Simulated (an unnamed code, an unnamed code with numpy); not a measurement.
# Bi2Te3 (Tellurobismuthite): the band gap under zero-point and thermal motion, part 2 of 3

Wanted: the zero-point renormalisation and temperature dependence of the gap of Bi2Te3 (Tellurobismuthite). The cell was relaxed beforehand at this level; its volume lies 0.9 % under that of the starting entry.

unnamed code; DFT PBEsol, scalar-relativistic, plane waves, PAW.

So far, gap on the ground-state mesh (eV): 0.214 in steps 2, 3 and 5.

### Step 9. The gap's renormalisation, supercell 2×2×2

Each thermal configuration displaces all atoms of the supercell along all modes at once, with r.m.s. amplitudes and random signs, and is paired with its mirror image. A pair's edges are averaged and taken against the cell at rest. The pairs give the spread. Only the first pair of displaced runs is shown.

This step: DFT PBEsol, scalar-relativistic, plane waves, PAW (unnamed code with numpy post-processing).

Numbers from this step:

| Quantity | Value |
| --- | --- |
| gap at rest | 0.2234 eV |
| modes left out | 0 |
| atoms | 40 |
| zero point renormalisation | 7.8 meV |
| Fröhlich term left out | -3.4 meV at 0 K: isotropic Froehlich term of the waves longer than the supercell, not in the shifts above |

Fixed cell; edges from the mean electrostatic potential; means over the degenerate sets; no Froehlich term for waves longer than the supercell. Renormalisation, by row:

| T (K) | pairs of lines | gap shift (meV) | standard error (meV) | valence edge (meV) | conduction edge (meV) | potential energy (meV/atom) | harmonic value (meV/atom) | pressure change (GPa) |
| --- | --- | --- | --- | --- | --- | --- | --- | --- |
| 0 | 4 | 7.8 | 1.2 | -5.9 | 1.9 | 7.35 | 7.39 | 0.11 |
| 300 | 4 | 46.6 | 7.2 | -39.7 | 6.8 | 38.25 | 38.36 | 0.51 |
| 600 | 4 | 74.7 | 11 | -70.1 | 4.6 | 76.56 | 75.89 | 1.01 |

Electron-phonon part at fixed cell. Table of gap by temperature:

```
temperature (K)  gap (eV)
              0     0.231
            300      0.27
            600     0.298
```

### Step 10. Phonons, k-mesh 9×9×9, q mesh 3×3×3

This step: DFT PBEsol, scalar-relativistic, plane waves, PAW (unnamed code).

System of this step: Bi2Te3 (Tellurobismuthite). It takes space group R-3m (No. 166, trigonal). The conventional cell has a = 4.381 Å, b = 4.381 Å, c = 30.301 Å, α = 90.00°, β = 90.00°, γ = 120.00°. Bi has 6 Te at 3.06 to 3.23 Å nearest. Nearest to Te lie 6 Bi at 3.23 Å. Nearest to Te lie 3 Bi at 3.06 Å. Farther neighbours and most contacts between anions are not listed.

input.yaml reads:

```yaml
crystal:
  lattice:
    - [2.190664014, 1.2647804581, 10.1004642698]
    - [-2.190664014, 1.2647804581, 10.1004642698]
    - [0.0, -2.5295609163, 10.1004642698]
  atoms:
    - { symbol: Bi, position: [0.3998647033, 0.3998647033, 0.3998647033] }
    - { symbol: Bi, position: [0.6001352967, 0.6001352967, 0.6001352967] }
    - { symbol: Te, position: [1.0, 0.0, 0.0] }
    - { symbol: Te, position: [0.2099484245, 0.2099484245, 0.2099484245] }
    - { symbol: Te, position: [0.7900515755, 0.7900515755, 0.7900515755] }
kpoints:
  mp_grid: { grid: [9, 9, 9] }
hamiltonian:
  xc: pbesol
scf:
  occupations: { method: fixed }
output:
  eigenvalues: true
phonons:
  method: dfpt
  qmesh: [3, 3, 3]
  temperatures: { t_max: 1000, t_step: 50 }
  qpath:
    path:
      - [[0.0, 0.0, 0.0], [0.5, 0.0, 0.0], [0.5, 0.17712004, -0.17712004]]
      - [[0.82287996, 0.5, 0.17712004], [0.5, 0.5, 0.5], [0.0, 0.0, 0.0], [0.33856002, 0.0, -0.33856002]]
      - [[0.66143998, 0.33856002, 0.0], [0.5, 0.5, 0.0], [0.66143998, 0.66143998, 0.17712004], [0.5, 0.5, 0.5]]
    npoints: 10
```

On the command line:

```console
$ dft run input.yaml --threads 16 --pin off --max-ram 61440MiB --backend cuda --events-out ev --progress --plain --runs-dir out
```

Elapsed: 92 s, on 1 × NVIDIA GB200 with 16 threads of Arm Neoverse V2, shared host; peak memory 10 GiB; 7.3 min of CPU time.

LO-TO term included. The phonon branches at the labelled points (cm⁻¹):

```csv
point,branch 1,branch 2,branch 3,branch 4,branch 12,branch 13,branch 14,branch 15
Γ,0,0,0,41,110,117,129,139
halfway,28,34,41,44,110,115,122,128
L,23,32,50,50,102,107,116,125
halfway,34,43,51,51,107,107,114,117
B1,39,44,51,57,105,110,111,112
jump to B,39,44,51,57,105,110,111,112
halfway,29,36,37,50,111,119,120,121
Z,20,20,28,36,106,113,139,142
halfway,13,13,18,39,109,113,138,141
Γ,0,0,0,41,110,112,136,139
halfway,22,33,40,51,109,117,121,121
X,40,44,51,57,105,110,111,112
jump to Q,40,44,51,57,105,110,111,112
halfway,28,37,48,52,104,106,114,120
F,25,36,46,50,104,107,116,126
halfway,25,36,46,50,104,107,116,126
P1,24,35,47,51,104,107,116,125
halfway,23,29,37,46,112,116,122,128
Z,20,20,28,36,106,113,139,142
```

On this path the spectrum ends at 142 cm⁻¹ (at Z). The lowest value on the path is -2 cm⁻¹ between Γ and X (imaginary, drawn negative).

### Step 11. Reference at rest, 135 atoms

System of this step: Bi2Te3 (Tellurobismuthite). The cell holds 135 atoms: 54 Bi and 81 Te. Cell: a = 31.237 Å, b = 31.237 Å, c = 31.237 Å, α = 24.3°, β = 24.3°, γ = 24.3°. It derives from Bi2Te3, repeated 3×3×3.

input.yaml reads:

```yaml
crystal:
  lattice:
    - [6.5719920419, 3.7943413744, 30.3013928094]
    - [-6.5719920419, 3.7943413744, 30.3013928094]
    - [0.0, -7.588682749, 30.3013928094]
  atoms:
    - { symbol: Bi, position: [0.1332882344, 0.1332882344, 0.1332882344] }
    - { symbol: Bi, position: [0.4666215678, 0.1332882344, 0.1332882344] }
    - { symbol: Bi, position: [0.7999549011, 0.1332882344, 0.1332882344] }
    - { symbol: Bi, position: [0.1332882344, 0.4666215678, 0.1332882344] }
    - { symbol: Bi, position: [0.4666215678, 0.4666215678, 0.1332882344] }
    - { symbol: Bi, position: [0.7999549011, 0.4666215678, 0.1332882344] }
    - { symbol: Bi, position: [0.1332882344, 0.7999549011, 0.1332882344] }
    - { symbol: Bi, position: [0.4666215678, 0.7999549011, 0.1332882344] }
    - { symbol: Bi, position: [0.7999549011, 0.7999549011, 0.1332882344] }
    - { symbol: Bi, position: [0.1332882344, 0.1332882344, 0.4666215678] }
    - { symbol: Bi, position: [0.4666215678, 0.1332882344, 0.4666215678] }
    - { symbol: Bi, position: [0.7999549011, 0.1332882344, 0.4666215678] }
    - { symbol: Bi, position: [0.1332882344, 0.4666215678, 0.4666215678] }
    - { symbol: Bi, position: [0.4666215678, 0.4666215678, 0.4666215678] }
    - { symbol: Bi, position: [0.7999549011, 0.4666215678, 0.4666215678] }
    - { symbol: Bi, position: [0.1332882344, 0.7999549011, 0.4666215678] }
    - { symbol: Bi, position: [0.4666215678, 0.7999549011, 0.4666215678] }
    - { symbol: Bi, position: [0.7999549011, 0.7999549011, 0.4666215678] }
    - { symbol: Bi, position: [0.1332882344, 0.1332882344, 0.7999549011] }
    - { symbol: Bi, position: [0.4666215678, 0.1332882344, 0.7999549011] }
    - { symbol: Bi, position: [0.7999549011, 0.1332882344, 0.7999549011] }
    - { symbol: Bi, position: [0.1332882344, 0.4666215678, 0.7999549011] }
    - { symbol: Bi, position: [0.4666215678, 0.4666215678, 0.7999549011] }
    - { symbol: Bi, position: [0.7999549011, 0.4666215678, 0.7999549011] }
    - { symbol: Bi, position: [0.1332882344, 0.7999549011, 0.7999549011] }
    - { symbol: Bi, position: [0.4666215678, 0.7999549011, 0.7999549011] }
    - { symbol: Bi, position: [0.7999549011, 0.7999549011, 0.7999549011] }
    - { symbol: Bi, position: [0.2000450989, 0.2000450989, 0.2000450989] }
    - { symbol: Bi, position: [0.5333784322, 0.2000450989, 0.2000450989] }
    - { symbol: Bi, position: [0.8667117656, 0.2000450989, 0.2000450989] }
[... 99 atom lines left out ...]
    - { symbol: Te, position: [0.2633505252, 0.5966838585, 0.9300171918] }
    - { symbol: Te, position: [0.5966838585, 0.5966838585, 0.9300171918] }
    - { symbol: Te, position: [0.9300171918, 0.5966838585, 0.9300171918] }
    - { symbol: Te, position: [0.2633505252, 0.9300171918, 0.9300171918] }
    - { symbol: Te, position: [0.5966838585, 0.9300171918, 0.9300171918] }
    - { symbol: Te, position: [0.9300171918, 0.9300171918, 0.9300171918] }
kpoints:
  mp_grid: { grid: [2, 2, 2] }
hamiltonian:
  xc: pbesol
scf:
  occupations: { method: gaussian, width: 0.01 }
  n_extra_bands: 33
output:
  stress: true
  eigenvalues: true
  eigenstates: { kpoints: [[0.0, 0.0, 0.0], [0.0, 0.0, 0.0]] }
```

Run time: 14 s. Hardware: 1 × NVIDIA GB200 with 16 threads; peak memory 2.3 GiB.

Numbers from this step:

```yaml
free_energy: -1220120.7536 eV
pressure: -0.002100 GPa
energy_per_atom: -9037.9315 eV
```

The run ends at a pressure of 0.00 GPa.

### Step 12. The gap's renormalisation, supercell 3×3×3

This step: DFT PBEsol, scalar-relativistic, plane waves, PAW (unnamed code with numpy post-processing).

Numbers from this step:

```yaml
gap_at_rest: 0.2173 eV
atoms: 135
zero_point_renormalisation: 3.1 meV
froehlich_term_left_out: -3.3 meV at 0 K: isotropic Froehlich term of the waves longer than the supercell, not in the shifts above
```

### Step 13. Another volume, V/V0 0.985

A slightly different volume, for the modes' and the gap's change with it.

This step: DFT PBEsol, scalar-relativistic, plane waves, PAW (unnamed code).

System of this step: Bi2Te3 (Tellurobismuthite). The structure is trigonal, space group R-3m (No. 166). Conventional cell: a = 4.359 Å, b = 4.359 Å, c = 30.149 Å, α = 90.00°, β = 90.00°, γ = 120.00°. Nearest to Bi lie 6 Te at 3.05 to 3.22 Å. Te has 6 Bi at 3.22 Å nearest. Te has 3 Bi at 3.05 Å nearest. Farther neighbours and most contacts between anions are not listed.

input.yaml reads:

```yaml
crystal:
  lattice:
    - [2.1796554663, 1.2584246702, 10.0497073113]
    - [-2.1796554663, 1.2584246702, 10.0497073113]
    - [0.0, -2.5168493404, 10.0497073113]
  atoms:
    - { symbol: Bi, position: [0.3998647033, 0.3998647033, 0.3998647033] }
    - { symbol: Bi, position: [0.6001352967, 0.6001352967, 0.6001352967] }
    - { symbol: Te, position: [1.0, 0.0, 0.0] }
    - { symbol: Te, position: [0.2099484245, 0.2099484245, 0.2099484245] }
    - { symbol: Te, position: [0.7900515755, 0.7900515755, 0.7900515755] }
kpoints:
  mp_grid: { grid: [9, 9, 9] }
hamiltonian:
  xc: pbesol
scf:
  occupations: { method: fixed }
output:
  forces: true
  stress: true
  eigenvalues: true
relax:
  adjacent_minimum: "off"
  f_tol: 0.001
  max_steps: 60
  cell: { stress_tol: 0.01, fix: [volume] }
```

The job ended after 5.9 s (1 × NVIDIA GB200 with 16 threads; peak memory 1.1 GiB).

Step by step:

```csv
step,energy less that of the first step (eV),largest force component (eV/Å),pressure (GPa),volume (Å³)
1,0.0000,0.0989,0.83,165.39
2,-0.0015,0.0485,0.53,165.39
3,-0.0021,0.0015,0.58,165.39
4,-0.0021,0.0024,0.57,165.39
5,-0.0022,0.0004,0.57,165.39
6,-0.0022,0.0004,0.57,165.39
```

The log counts 1 steps on a newly chosen plane-wave basis, not all of them marked here; energy and pressure can jump at such steps.

Forces are held to the 12 operations that the run works with; a distortion that breaks them can't arise in this run.

```
conventional cell, symmetrised  before   after  change
                         a (Å)   4.359   4.365  +0.1 %
                         b (Å)   4.359   4.365  +0.1 %
                         c (Å)  30.149  30.074  -0.3 %
              volume (Å³/atom)   33.08   33.08  +0.0 %
```

The atoms that moved most (Å, as changes of fractional coordinates times the final cell):

| atom | dx | dy | dz | length |
| --- | --- | --- | --- | --- |
| Te5 | 0.000 | 0.000 | 0.026 | 0.026 |
| Te4 | 0.000 | 0.000 | -0.026 | 0.026 |
| Bi1 | 0.000 | 0.000 | 0.010 | 0.010 |
| Bi2 | 0.000 | 0.000 | -0.010 | 0.010 |

The relaxed structure:

```xyz
5
Lattice="2.1824 1.2600 10.0245 -2.1824 1.2600 10.0245 0.0000 -2.5200 10.0245" Properties=species:S:1:pos:R:3 pbc="T T T"
Bi    0.0000    0.0000   12.0350
Bi    0.0000    0.0000   18.0385
Te    2.1824    1.2600   10.0245
Te    0.0000    0.0000    6.2879
Te    0.0000    0.0000   23.7856
```

Numbers from this step:

* free energy: -45189.6541 eV
* pressure: 0.5663 GPa
* energy per atom: -9037.9308 eV
* volume per atom: 33.08 Å³
* gap on the ground-state mesh: 0.1954 eV
* direct gap on the ground-state mesh: 0.1954 eV

The relaxation ends with a largest force component of 4.1e-4 eV/Å.

### Step 14. Band edges at this volume, V/V0 0.985

input.yaml reads:

```yaml
crystal:
  lattice:
    - [2.1823938278, 1.2600056639, 10.0245033672]
    - [-2.1823938278, 1.2600056639, 10.0245033672]
    - [0.0, -2.5200113279, 10.0245033672]
  atoms:
    - { symbol: Bi, position: [0.4001861981, 0.4001861981, 0.4001861981] }
    - { symbol: Bi, position: [0.5998138019, 0.5998138019, 0.5998138019] }
    - { symbol: Te, position: [1.0, 0.0, 0.0] }
    - { symbol: Te, position: [0.2090851698, 0.2090851698, 0.2090851698] }
    - { symbol: Te, position: [0.7909148302, 0.7909148302, 0.7909148302] }
kpoints:
  mp_grid: { grid: [9, 9, 9] }
hamiltonian:
  xc: pbesol
scf:
  occupations: { method: gaussian, width: 0.01 }
  n_extra_bands: 11
output:
  eigenvalues: true
  eigenstates: { kpoints: [[0.0, 0.0, 0.0], [0.0, 0.0, 0.0]] }
checkpoint:
  read: start.run
  write: ck
  compress: false
  write_wavefunctions: false
  write_every: 100000
```

The job ended after 2.1 s (1 × NVIDIA GB200 with 16 threads; peak memory 1.1 GiB; 3.6 s of CPU time).

From the run's Fermi level; bands 1 to 39 are filled. Levels at the listed points:

```csv
k1,k2,k3,band 37 (eV),band 38 (eV),band 39 (eV),band 40 (eV),band 41 (eV),band 42 (eV)
0,0,0,-1.016,-1.016,-0.0977,0.0977,0.4736,0.4736
0,0,0,-1.016,-1.016,-0.0977,0.0977,0.4736,0.4736
```

### Step 15. Phonons, k-mesh 9×9×9, q mesh 3×3×3 (run 2)

input.yaml, the sections that differ from step 14:

```yaml
scf:
  occupations: { method: fixed }
output:
  eigenvalues: true
phonons:
  method: dfpt
  qmesh: [3, 3, 3]
  temperatures: { t_max: 1000, t_step: 50 }
  qpath:
    path:
      - [[0.0, 0.0, 0.0], [0.5, 0.0, 0.0], [0.5, 0.17719908, -0.17719908]]
      - [[0.82280092, 0.5, 0.17719908], [0.5, 0.5, 0.5], [0.0, 0.0, 0.0], [0.33859954, 0.0, -0.33859954]]
      - [[0.66140046, 0.33859954, 0.0], [0.5, 0.5, 0.0], [0.66140046, 0.66140046, 0.17719908], [0.5, 0.5, 0.5]]
    npoints: 10
# crystal, kpoints, hamiltonian: as in step 14
# checkpoint: removed
```

Run time: 65 s. Hardware: 1 × NVIDIA GB200 with 16 threads; peak memory 7.6 GiB; 6.2 min of CPU time.

LO-TO term included. The phonon branches at the labelled points (cm⁻¹):

| point | branch 1 | branch 2 | branch 3 | branch 4 | branch 12 | branch 13 | branch 14 | branch 15 |
| --- | --- | --- | --- | --- | --- | --- | --- | --- |
| Γ | 0 | 0 | 0 | 42 | 112 | 118 | 130 | 140 |
| halfway | 30 | 36 | 42 | 44 | 112 | 117 | 124 | 130 |
| L | 24 | 32 | 51 | 52 | 105 | 109 | 117 | 127 |
| halfway | 35 | 44 | 52 | 52 | 109 | 109 | 116 | 119 |
| B1 | 39 | 44 | 51 | 58 | 108 | 111 | 113 | 114 |
| jump to B | 39 | 44 | 51 | 58 | 108 | 111 | 113 | 114 |
| halfway | 31 | 36 | 37 | 50 | 113 | 120 | 122 | 122 |
| Z | 22 | 22 | 32 | 36 | 107 | 115 | 141 | 144 |
| halfway | 14 | 14 | 20 | 40 | 111 | 114 | 139 | 142 |
| Γ | 0 | 0 | 0 | 42 | 112 | 114 | 138 | 140 |
| halfway | 22 | 33 | 41 | 52 | 111 | 119 | 122 | 122 |
| X | 40 | 44 | 51 | 58 | 107 | 112 | 113 | 114 |
| jump to Q | 40 | 44 | 51 | 58 | 107 | 112 | 113 | 114 |
| halfway | 28 | 37 | 48 | 53 | 105 | 108 | 116 | 121 |
| F | 26 | 37 | 47 | 51 | 106 | 108 | 118 | 127 |
| halfway | 25 | 36 | 47 | 51 | 106 | 108 | 118 | 127 |
| P1 | 24 | 35 | 47 | 52 | 106 | 108 | 118 | 127 |
| halfway | 24 | 29 | 37 | 47 | 113 | 118 | 124 | 130 |
| Z | 22 | 22 | 32 | 36 | 107 | 115 | 141 | 144 |

On this path the spectrum ends at 144 cm⁻¹ (at Z). The lowest value on the path is -2 cm⁻¹ between Γ and X (imaginary, drawn negative).

### Step 16. Another volume, V/V0 1.015

The cell differs from the one that the last finished run ended in (a 10.336 → 10.464 Å, b 10.336 → 10.464 Å, c 10.336 → 10.464 Å).

input.yaml reads:

```yaml
crystal:
  lattice:
    - [2.2015630193, 1.2710730018, 10.150716163]
    - [-2.2015630193, 1.2710730018, 10.150716163]
    - [0.0, -2.5421460037, 10.150716163]
  atoms:
    - { symbol: Bi, position: [0.3998647033, 0.3998647033, 0.3998647033] }
    - { symbol: Bi, position: [0.6001352967, 0.6001352967, 0.6001352967] }
    - { symbol: Te, position: [1.0, 0.0, 0.0] }
    - { symbol: Te, position: [0.2099484245, 0.2099484245, 0.2099484245] }
    - { symbol: Te, position: [0.7900515755, 0.7900515755, 0.7900515755] }
kpoints:
  mp_grid: { grid: [9, 9, 9] }
hamiltonian:
  xc: pbesol
scf:
  occupations: { method: fixed }
output:
  forces: true
  stress: true
  eigenvalues: true
relax:
  adjacent_minimum: "off"
  f_tol: 0.001
  max_steps: 60
  cell: { stress_tol: 0.01, fix: [volume] }
```

Elapsed: 5.9 s, on 1 × NVIDIA GB200 with 16 threads; peak memory 1.1 GiB; 18 s of CPU time.

Step by step:

```csv
step,energy less that of the first step (eV),largest force component (eV/Å),pressure (GPa),volume (Å³)
1,0.0000,0.0931,-0.76,170.43
2,-0.0015,0.0437,-0.49,170.43
3,-0.0021,0.0028,-0.51,170.43
4,-0.0022,0.0044,-0.48,170.43
5,-0.0022,0.0060,-0.47,170.43
6,-0.0023,0.0000,-0.47,170.43
7,-0.0022,0.0000,-0.47,170.43
```

The log counts 1 steps on a newly chosen plane-wave basis, not all of them marked here; energy and pressure can jump at such steps.

The run keeps the 12 symmetry operations that it works with, so distortions that break them were not tested.

| conventional cell, symmetrised | before | after | change |
| --- | --- | --- | --- |
| a (Å) | 4.403 | 4.396 | -0.2 % |
| b (Å) | 4.403 | 4.396 | -0.2 % |
| c (Å) | 30.452 | 30.557 | +0.3 % |
| volume (Å³/atom) | 34.09 | 34.09 | +0.0 % |

The atoms that moved most (Å, as changes of fractional coordinates times the final cell):

| atom | dx | dy | dz | length |
| --- | --- | --- | --- | --- |
| Te4 | 0.000 | 0.000 | 0.030 | 0.030 |
| Te5 | 0.000 | 0.000 | -0.030 | 0.030 |
| Bi2 | 0.000 | 0.000 | 0.012 | 0.012 |
| Bi1 | 0.000 | 0.000 | -0.012 | 0.012 |

Final coordinates:

```cif
data_structure
_symmetry_space_group_name_H-M 'P 1'
_symmetry_Int_Tables_number 1
_cell_length_a 10.4971
_cell_length_b 10.4971
_cell_length_c 10.4971
_cell_angle_alpha 24.171
_cell_angle_beta 24.171
_cell_angle_gamma 24.171
_cell_volume 170.43
loop_
_atom_site_label
_atom_site_type_symbol
_atom_site_fract_x
_atom_site_fract_y
_atom_site_fract_z
_atom_site_occupancy
Bi1 Bi 0.39946 0.39946 0.39946 1
Bi2 Bi 0.60054 0.60054 0.60054 1
Te3 Te 0.00000 0.00000 0.00000 1
Te4 Te 0.21093 0.21093 0.21093 1
Te5 Te 0.78907 0.78907 0.78907 1
```

This step gave:

```yaml
free_energy: -45189.6546 eV
pressure: -0.4704 GPa
energy_per_atom: -9037.9309 eV
volume_per_atom: 34.09 Å³
gap_on_the_ground_state_mesh: 0.2421 eV
direct_gap_on_the_ground_state_mesh: 0.2421 eV
```

The relaxation ends with a largest force component of 1.2e-5 eV/Å.

### Step 17. Band edges at this volume, V/V0 1.015

input.yaml reads:

```yaml
crystal:
  lattice:
    - [2.1977774137, 1.2688873814, 10.1857148872]
    - [-2.1977774137, 1.2688873814, 10.1857148872]
    - [0.0, -2.5377747628, 10.1857148872]
  atoms:
    - { symbol: Bi, position: [0.3994626411, 0.3994626411, 0.3994626411] }
    - { symbol: Bi, position: [0.6005373589, 0.6005373589, 0.6005373589] }
    - { symbol: Te, position: [1.0, 0.0, 0.0] }
    - { symbol: Te, position: [0.2109342743, 0.2109342743, 0.2109342743] }
    - { symbol: Te, position: [0.7890657257, 0.7890657257, 0.7890657257] }
kpoints:
  mp_grid: { grid: [9, 9, 9] }
hamiltonian:
  xc: pbesol
scf:
  occupations: { method: gaussian, width: 0.01 }
  n_extra_bands: 11
output:
  eigenvalues: true
  eigenstates: { kpoints: [[0.0, 0.0, 0.0], [0.0, 0.0, 0.0]] }
checkpoint:
  read: start.run
  write: ck
  compress: false
  write_wavefunctions: false
  write_every: 100000
```

It took 1.8 s on 1 × NVIDIA GB200 with 16 threads; peak memory 1 GiB.

From the run's Fermi level; bands 1 to 39 are filled. Levels at the listed points:

| k1 | k2 | k3 | band 37 (eV) | band 38 (eV) | band 39 (eV) | band 40 (eV) | band 41 (eV) | band 42 (eV) |
| --- | --- | --- | --- | --- | --- | --- | --- | --- |
| 0 | 0 | 0 | -0.9672 | -0.9672 | -0.121 | 0.121 | 0.5858 | 0.5858 |
| 0 | 0 | 0 | -0.9672 | -0.9672 | -0.121 | 0.121 | 0.5858 | 0.5858 |

(Continued in part 3 of 3.)

[Launcher and loader lines and one remark on files are left out of these logs.]

[Logs are printed without paths, hosts, clocks, repeated set-up lines and the standing remarks that a program may print on its own settings, such as how far it seeks lower states.]

[Hosts, paths, dates, database ids (printed as entryN), source tags and the programs' standing remarks are cut or masked in the printed files.]
